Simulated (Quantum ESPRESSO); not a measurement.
# CrI2 with and without spin polarisation

Aim: the moments that CrI2 holds when they start parallel.

Main program and level: Quantum ESPRESSO 7.5; LDA with U = 3.5 eV on Cr d (ortho-atomic projectors); plane waves with GBRV 1.5 LDA potentials, no spin-orbit coupling.

**1. The structure**

It takes space group P6_3mc (No. 186, hexagonal). The conventional cell has a = 4.101 Å, b = 4.101 Å, c = 14.380 Å, α = 90.00°, β = 90.00°, γ = 120.00°. Nearest to Cr lie 6 I at 2.87 to 2.88 Å. Nearest to I lie 3 Cr at 2.88 Å. Nearest to I lie 3 Cr at 2.87 Å. Farther neighbours and most contacts between anions are not listed.

The cell comes from Materials Project 2023-11-01, a database of computed structures, and need not be the stable phase.

The settings of this session are cheaper than careful work needs (see the inputs), so it shows what such settings give, not the properties of the crystal.

**2. Run 1, typed as ferro ++**

The signs are those of the starting moments on the seeded atoms, the atoms that are given a moment.

Contents of pw.in:

```
&CONTROL
  calculation = 'scf'
  prefix = 'pwscf'
  outdir = './tmp'
  pseudo_dir = './pseudo'
  disk_io = 'nowf'
/
&SYSTEM
  ibrav = 0
  celldm(1) = 8
  nat = 6
  ntyp = 2
  ecutwfc = 24
  ecutrho = 168
  nbnd = 41
  occupations = 'smearing'
  smearing = 'fd'
  degauss = 0.00734986
  nspin = 2
  starting_magnetization(1) = 0.2143
  starting_magnetization(2) = 0
/
&ELECTRONS
  conv_thr = 1.2d-08
  electron_maxstep = 150
  mixing_beta = 0.3
/
ATOMIC_SPECIES
Cr     51.9961 cr_lda_v1.5.uspp.F.UPF
I     126.9045 i_lda_v1.uspp.F.UPF
CELL_PARAMETERS alat
   0.9687661612453    0.0000000000000    0.0000000000000
  -0.4843830806227    0.8389761059531    0.0000000000000
   0.0000000000000    0.0000000000000    3.3969005806818
ATOMIC_POSITIONS crystal
Cr      0.3333333300    0.6666666700    0.1205800000
Cr      0.6666666700    0.3333333300    0.6205800000
I       0.0000000000    0.0000000000    0.0069010000
I       0.0000000000    0.0000000000    0.5069010000
I       0.6666666700    0.3333333300    0.2335190000
I       0.3333333300    0.6666666700    0.7335190000
K_POINTS automatic
6 6 2 0 0 0
HUBBARD {ortho-atomic}
U Cr-3d 3.5000
```

On the command line:

```console
> OMP_NUM_THREADS=1 mpirun -n 2 pw.x -nk 2 -in pw.in > pw.out
```

The log of the run:

```text
Program PWSCF v.7.5 starts

     Message from routine setup:
     using ibrav=0 with symmetry is DISCOURAGED, use correct ibrav instead

     K-points division:     npool     =       2
     Subspace diagonalization in iterative solution of the eigenvalue problem:

     G-vector sticks info
     --------------------
     sticks:   dense  smooth     PW     G-vecs:    dense   smooth      PW
     Sum         685     397    121                51905    22405    3887

     Using Slab Decomposition

     bravais-lattice index     =            0
     lattice parameter (alat)  =       8.0000  a.u.
     unit-cell volume          =    1413.5831 (a.u.)^3
     number of atoms/cell      =            6
     number of atomic types    =            2
     number of electrons       =        56.00
     number of Kohn-Sham states=           41
     kinetic-energy cutoff     =      24.0000  Ry
     charge density cutoff     =     168.0000  Ry
     scf convergence threshold =      1.2E-08
     mixing beta               =       0.3000
     number of iterations used =            8  plain     mixing
     Exchange-correlation= SLA  PZ   NOGX NOGC
                           (   1   1   0   0   0   0   0)
     Hubbard projectors: ortho-atomic
     Hubbard parameters of DFT+U (Dudarev formulation) in eV:
     U(Cr-3d) =  3.5000

     Internal variables: lda_plus_u =T, lda_plus_u_kind = 0

     Internal variables: orbital_resolved =F, hub_pot_fix =F, apply_U = F

     celldm(1)=   8.000000  celldm(2)=   0.000000  celldm(3)=   0.000000
     celldm(4)=   0.000000  celldm(5)=   0.000000  celldm(6)=   0.000000

     crystal axes: (cart. coord. in units of alat)
               a(1) = (   0.968766   0.000000   0.000000 )
               a(2) = (  -0.484383   0.838976   0.000000 )
               a(3) = (   0.000000   0.000000   3.396901 )

     reciprocal axes: (cart. coord. in units 2 pi/alat)
               b(1) = (  1.032241  0.595965 -0.000000 )
               b(2) = (  0.000000  1.191929  0.000000 )
               b(3) = (  0.000000 -0.000000  0.294386 )

     PseudoPot. # 1 for Cr read from file:
     cr_lda_v1.5.uspp.F.UPF
     Pseudo is Ultrasoft + core correction, Zval = 14.0
     Generated by new atomic code, or converted to UPF format
     Using radial grid of  857 points,  6 beta functions with:
                l(1) =   0
                l(2) =   0
                l(3) =   1
                l(4) =   1
                l(5) =   2
                l(6) =   2
     Q(r) pseudized with  8 coefficients,  rinner =    0.950   0.950   0.950
                                                       0.950   0.950

     PseudoPot. # 2 for I  read from file:
     i_lda_v1.uspp.F.UPF
     Pseudo is Ultrasoft + core correction, Zval =  7.0
     Generated by new atomic code, or converted to UPF format
     Using radial grid of  893 points,  6 beta functions with:
                l(1) =   0
                l(2) =   0
                l(3) =   1
                l(4) =   1
                l(5) =   2
                l(6) =   2
     Q(r) pseudized with  8 coefficients,  rinner =    1.500   1.500   1.500
                                                       1.500   1.500

     atomic species   valence    mass     pseudopotential
     Cr               14.00    51.99610     Cr( 1.00)
     I                 7.00   126.90450     I ( 1.00)

     Starting magnetic structure
     atomic species   magnetization
     Cr              0.214
     I               0.000

     12 Sym. Ops. (no inversion) found ( 6 have fractional translation)

   Cartesian axes

     site n.     atom                  positions (alat units)
         1        Cr     tau(   1) = (  -0.0000000   0.5593174   0.4095983  )
         2        Cr     tau(   2) = (   0.4843831   0.2796587   2.1080486  )
         3        I      tau(   3) = (   0.0000000   0.0000000   0.0234420  )
         4        I      tau(   4) = (   0.0000000   0.0000000   1.7218923  )
         5        I      tau(   5) = (   0.4843831   0.2796587   0.7932408  )
         6        I      tau(   6) = (  -0.0000000   0.5593174   2.4916911  )

     number of k points=    14  Fermi-Dirac smearing, width (Ry)=  0.0073
                       cart. coord. in units 2pi/alat
        k(    1) = (   0.0000000   0.0000000   0.0000000), wk =   0.0138889
        k(    2) = (   0.0000000   0.0000000  -0.1471930), wk =   0.0138889
        k(    3) = (   0.0000000   0.1986548   0.0000000), wk =   0.0833333
        k(    4) = (   0.0000000   0.1986548  -0.1471930), wk =   0.0833333
        k(    5) = (   0.0000000   0.3973097   0.0000000), wk =   0.0833333
        [... 9 further k-points ...]

     Dense  grid:    51905 G-vectors     FFT dimensions: (  32,  32, 120)

     Smooth grid:    22405 G-vectors     FFT dimensions: (  25,  25,  90)

     Check: negative core charge=   -0.000006
     Generating pointlists ...
     new r_m :   0.2798 (alat units)  2.2382 (a.u.) for type    1
     new r_m :   0.2798 (alat units)  2.2382 (a.u.) for type    2

     Initial potential from superposition of free atoms

     starting charge      53.9996, renormalised to      56.0000

     STARTING HUBBARD OCCUPATIONS:

     =================== HUBBARD OCCUPATIONS ===================
     ------------------------ ATOM    1 ------------------------
     Tr[ns(  1)] (up, down, total) =   3.40000  0.00000  3.40000
     Atomic magnetic moment for atom   1 =   3.40000
     [... lines left out ...]
     ------------------------ ATOM    2 ------------------------
     Tr[ns(  2)] (up, down, total) =   3.40000  0.00000  3.40000
     Atomic magnetic moment for atom   2 =   3.40000
     [... lines left out ...]
     Number of occupied Hubbard levels =    6.8000

     Atomic wfc used for Hubbard projectors are orthogonalized

     Starting wfcs are   36 randomized atomic wfcs +    5 random wfcs

     Self-consistent Calculation

     iteration #  1     ecut=    24.00 Ry     beta= 0.30
     Davidson diagonalization with overlap
     ethr =  1.00E-02,  avg # of iterations =  5.3

     =================== HUBBARD OCCUPATIONS ===================
     ------------------------ ATOM    1 ------------------------
     Tr[ns(  1)] (up, down, total) =   4.31818  0.25696  4.57515
     Atomic magnetic moment for atom   1 =   4.06122
     [... lines left out ...]
     ------------------------ ATOM    2 ------------------------
     Tr[ns(  2)] (up, down, total) =   4.31818  0.25696  4.57515
     Atomic magnetic moment for atom   2 =   4.06122
     [... lines left out ...]
     Number of occupied Hubbard levels =    9.1503

     Threshold (ethr) on eigenvalues was too large:
     Diagonalizing with lowered threshold

     Davidson diagonalization with overlap
     ethr =  7.85E-04,  avg # of iterations =  1.5

     total energy              =    -609.38918046 Ry
     estimated scf accuracy    <       0.47475217 Ry

     total magnetization       =     8.00 Bohr mag/cell
     absolute magnetization    =     8.49 Bohr mag/cell

     iteration #  2     ecut=    24.00 Ry     beta= 0.30
     Davidson diagonalization with overlap
     ethr =  8.48E-04,  avg # of iterations =  2.7

     total energy              =    -609.46069872 Ry
     estimated scf accuracy    <       0.05535222 Ry

     total magnetization       =     8.00 Bohr mag/cell
     absolute magnetization    =     8.67 Bohr mag/cell

     iteration #  3     ecut=    24.00 Ry     beta= 0.30
     Davidson diagonalization with overlap
     ethr =  9.88E-05,  avg # of iterations =  4.7

     negative rho (up, down):  0.000E+00 1.277E-03

     total energy              =    -609.47353018 Ry
     estimated scf accuracy    <       0.02008862 Ry

     total magnetization       =     8.00 Bohr mag/cell
     absolute magnetization    =     8.84 Bohr mag/cell

     [... further iterations left out ...]

     iteration #  7     ecut=    24.00 Ry     beta= 0.30
     Davidson diagonalization with overlap
     ethr =  5.19E-08,  avg # of iterations =  4.1

     negative rho (up, down):  0.000E+00 9.101E-03

     total energy              =    -609.47979093 Ry
     estimated scf accuracy    <       0.00001698 Ry

     total magnetization       =     8.00 Bohr mag/cell
     absolute magnetization    =     9.07 Bohr mag/cell

     iteration #  8     ecut=    24.00 Ry     beta= 0.30
     Davidson diagonalization with overlap
     ethr =  3.03E-08,  avg # of iterations =  2.0

     negative rho (up, down):  0.000E+00 9.089E-03

     total energy              =    -609.47979752 Ry
     estimated scf accuracy    <       0.00000203 Ry

     total magnetization       =     8.00 Bohr mag/cell
     absolute magnetization    =     9.08 Bohr mag/cell

     iteration #  9     ecut=    24.00 Ry     beta= 0.30
     Davidson diagonalization with overlap
     ethr =  3.63E-09,  avg # of iterations =  2.5

     negative rho (up, down):  0.000E+00 9.099E-03

     total energy              =    -609.47979926 Ry
     estimated scf accuracy    <       0.00000044 Ry

     total magnetization       =     8.00 Bohr mag/cell
     absolute magnetization    =     9.09 Bohr mag/cell

     iteration # 10     ecut=    24.00 Ry     beta= 0.30
     Davidson diagonalization with overlap
     ethr =  7.80E-10,  avg # of iterations =  2.8

     negative rho (up, down):  0.000E+00 9.117E-03

     Magnetic moment per site  (integrated on atomic sphere of radius R)
     atom   1 (R=0.280)  charge= 12.6045  magn=  3.9113
     atom   2 (R=0.280)  charge= 12.6045  magn=  3.9113
     atom   3 (R=0.280)  charge=  4.5222  magn= -0.1081
     atom   4 (R=0.280)  charge=  4.5222  magn= -0.1081
     atom   5 (R=0.280)  charge=  4.5239  magn= -0.1071
     atom   6 (R=0.280)  charge=  4.5239  magn= -0.1071

     End of self-consistent calculation

     =================== HUBBARD OCCUPATIONS ===================
     ------------------------ ATOM    1 ------------------------
     Tr[ns(  1)] (up, down, total) =   4.38617  0.19015  4.57632
     Atomic magnetic moment for atom   1 =   4.19602
     [... lines left out ...]
     ------------------------ ATOM    2 ------------------------
     Tr[ns(  2)] (up, down, total) =   4.38617  0.19015  4.57632
     Atomic magnetic moment for atom   2 =   4.19602
     [... lines left out ...]
     Number of occupied Hubbard levels =    9.1526

     [... lines left out ...]
     the Fermi energy is     4.8272 ev

!    total energy              =    -609.47980054 Ry
     estimated scf accuracy    <          8.3E-09 Ry
     smearing contrib. (-TS)   =      -0.01217573 Ry
     internal energy E=F+TS    =    -609.46762481 Ry

     The total energy is F=E-TS. E is the sum of the following terms:
     one-electron contribution =    -359.32351141 Ry
     hartree contribution      =     195.55559834 Ry
     xc contribution           =    -234.40992968 Ry
     ewald contribution        =    -211.45514434 Ry
     Hubbard energy            =       0.16536227 Ry

     total magnetization       =     8.00 Bohr mag/cell
     absolute magnetization    =     9.09 Bohr mag/cell

     convergence has been achieved in  10 iterations

=------------------------------------------------------------------------------=
   JOB DONE.
=------------------------------------------------------------------------------=
```

Run time: 27 s. Hardware: 2 MPI ranks of Intel Xeon Platinum 8488C (Sapphire Rapids), shared host; peak memory 0.39 GiB; 54 s of CPU time.

Spin moment in the atom's sphere by atom:

| atom | spin moment in the atom's sphere (μB) |
| --- | --- |
| Cr1 | 3.91 |
| Cr2 | 3.91 |
| I3 | -0.11 |
| I4 | -0.11 |
| I5 | -0.11 |
| I6 | -0.11 |

Read from the output:

```yaml
smearing_term_ts: 0.1657 eV
magnetization: 8 μB
absolute_magnetization: 9.087 μB
final_state: ferromagnetic
```

Spin density in the ac plane at fractional y = 0.333, with atoms of Cr and I within 0.2 Å of it.

Ten even steps from '0' (0.0 e/Å³) to '9' (3.4 e/Å³), each cell a mean:
```
00000000000000
00000000000000
00000000000000
00000000000000
00000000000000
00000000000000
00000000000000
00000000010000
00000002697200
00000002697200
00000000011000
00000000000000
00000000000000
00000000000000
00000000000000
00000000000000
00000000000000
00000000000000
00000000000000
00000000000000
00000000000000
00000000000000
00000000000000
00000000000000
```
Columns run along a (4.1 Å), rows up along c (14.4 Å). Atoms in or near the plane, at fractional coordinates: Cr at (0.67, 0.62), I at (0.67, 0.23).

Valence density in the ac plane at fractional y = 0.333, with atoms of Cr and I within 0.2 Å of it. It is the smooth field of the valence electrons, not physical close to the nuclei.

Values in units of 1e0 e/Å³, 24 rows by 14 columns, each cell a mean:
```
 0.2  0.3  0.3  0.3  0.2  0.1  0.1  0.0  0.0  0.0  0.0  0.0  0.1  0.1
 0.1  0.1  0.1  0.1  0.1  0.1  0.0  0.0  0.0  0.0  0.0  0.0  0.0  0.1
 0.0  0.0  0.0  0.0  0.0  0.0  0.0  0.0  0.0  0.0  0.0  0.0  0.0  0.0
 0.0  0.0  0.0  0.0  0.0  0.0  0.0  0.0  0.0  0.0  0.0  0.0  0.0  0.0
 0.1  0.1  0.1  0.1  0.1  0.1  0.0  0.0  0.0  0.0  0.0  0.0  0.0  0.0
 0.2  0.2  0.3  0.2  0.2  0.1  0.1  0.0  0.0  0.0  0.0  0.0  0.1  0.1
 0.3  0.3  0.3  0.3  0.3  0.2  0.1  0.1  0.1  0.1  0.1  0.1  0.1  0.2
 0.2  0.2  0.2  0.2  0.2  0.2  0.2  0.3  0.6  0.9  0.7  0.3  0.2  0.2
 0.1  0.1  0.1  0.1  0.1  0.2  0.5  2.7  9.0 10.0  9.5  3.1  0.6  0.2
 0.1  0.1  0.1  0.1  0.1  0.2  0.5  2.8  9.1 10.0  9.6  3.1  0.6  0.2
 0.2  0.2  0.2  0.2  0.2  0.2  0.2  0.3  0.7  0.9  0.7  0.3  0.2  0.2
 0.3  0.3  0.3  0.3  0.3  0.2  0.1  0.1  0.1  0.1  0.1  0.1  0.1  0.2
 0.2  0.2  0.3  0.3  0.2  0.1  0.1  0.0  0.0  0.0  0.0  0.0  0.1  0.1
 0.1  0.1  0.1  0.1  0.1  0.1  0.0  0.0  0.0  0.0  0.0  0.0  0.0  0.1
 0.0  0.0  0.0  0.0  0.0  0.0  0.0  0.0  0.0  0.0  0.0  0.0  0.0  0.0
 0.0  0.0  0.0  0.0  0.0  0.0  0.0  0.1  0.1  0.1  0.1  0.1  0.0  0.0
 0.1  0.0  0.0  0.0  0.1  0.1  0.2  0.3  0.4  0.5  0.5  0.3  0.2  0.1
 0.1  0.1  0.0  0.1  0.1  0.3  0.5  0.6  0.4  0.5  0.4  0.6  0.6  0.3
 0.2  0.1  0.1  0.1  0.2  0.4  0.6  0.4  0.6  1.8  0.7  0.4  0.6  0.4
 0.2  0.1  0.1  0.1  0.2  0.3  0.4  0.6  0.5  0.5  0.5  0.6  0.5  0.3
 0.1  0.1  0.1  0.1  0.1  0.1  0.2  0.2  0.3  0.3  0.3  0.2  0.2  0.1
 0.1  0.2  0.2  0.2  0.1  0.1  0.1  0.1  0.1  0.1  0.1  0.1  0.1  0.1
 0.2  0.3  0.3  0.3  0.2  0.1  0.1  0.0  0.0  0.0  0.0  0.0  0.1  0.1
 0.3  0.4  0.4  0.4  0.3  0.2  0.1  0.1  0.0  0.0  0.0  0.1  0.1  0.2
```
Columns run along a (4.1 Å), rows up along c (14.4 Å). Atoms in or near the plane, at fractional coordinates: Cr at (0.67, 0.62), I at (0.67, 0.23).

(Part 1 of 2 ends here.)

[Logs and program files are shortened in this print: banners, set-up blocks, solver, clock and traceback lines can be left out without a mark of their own.]

[Logs are printed without paths, hosts, clocks, repeated set-up lines and the standing remarks that a program may print on its own settings, such as how far it seeks lower states.]

[Hosts, paths, dates, database ids (printed as entryN), source tags and the programs' standing remarks are cut or masked in the printed files.]

[Where a cell is said to come from a database of computed structures, the database is the Materials Project.]
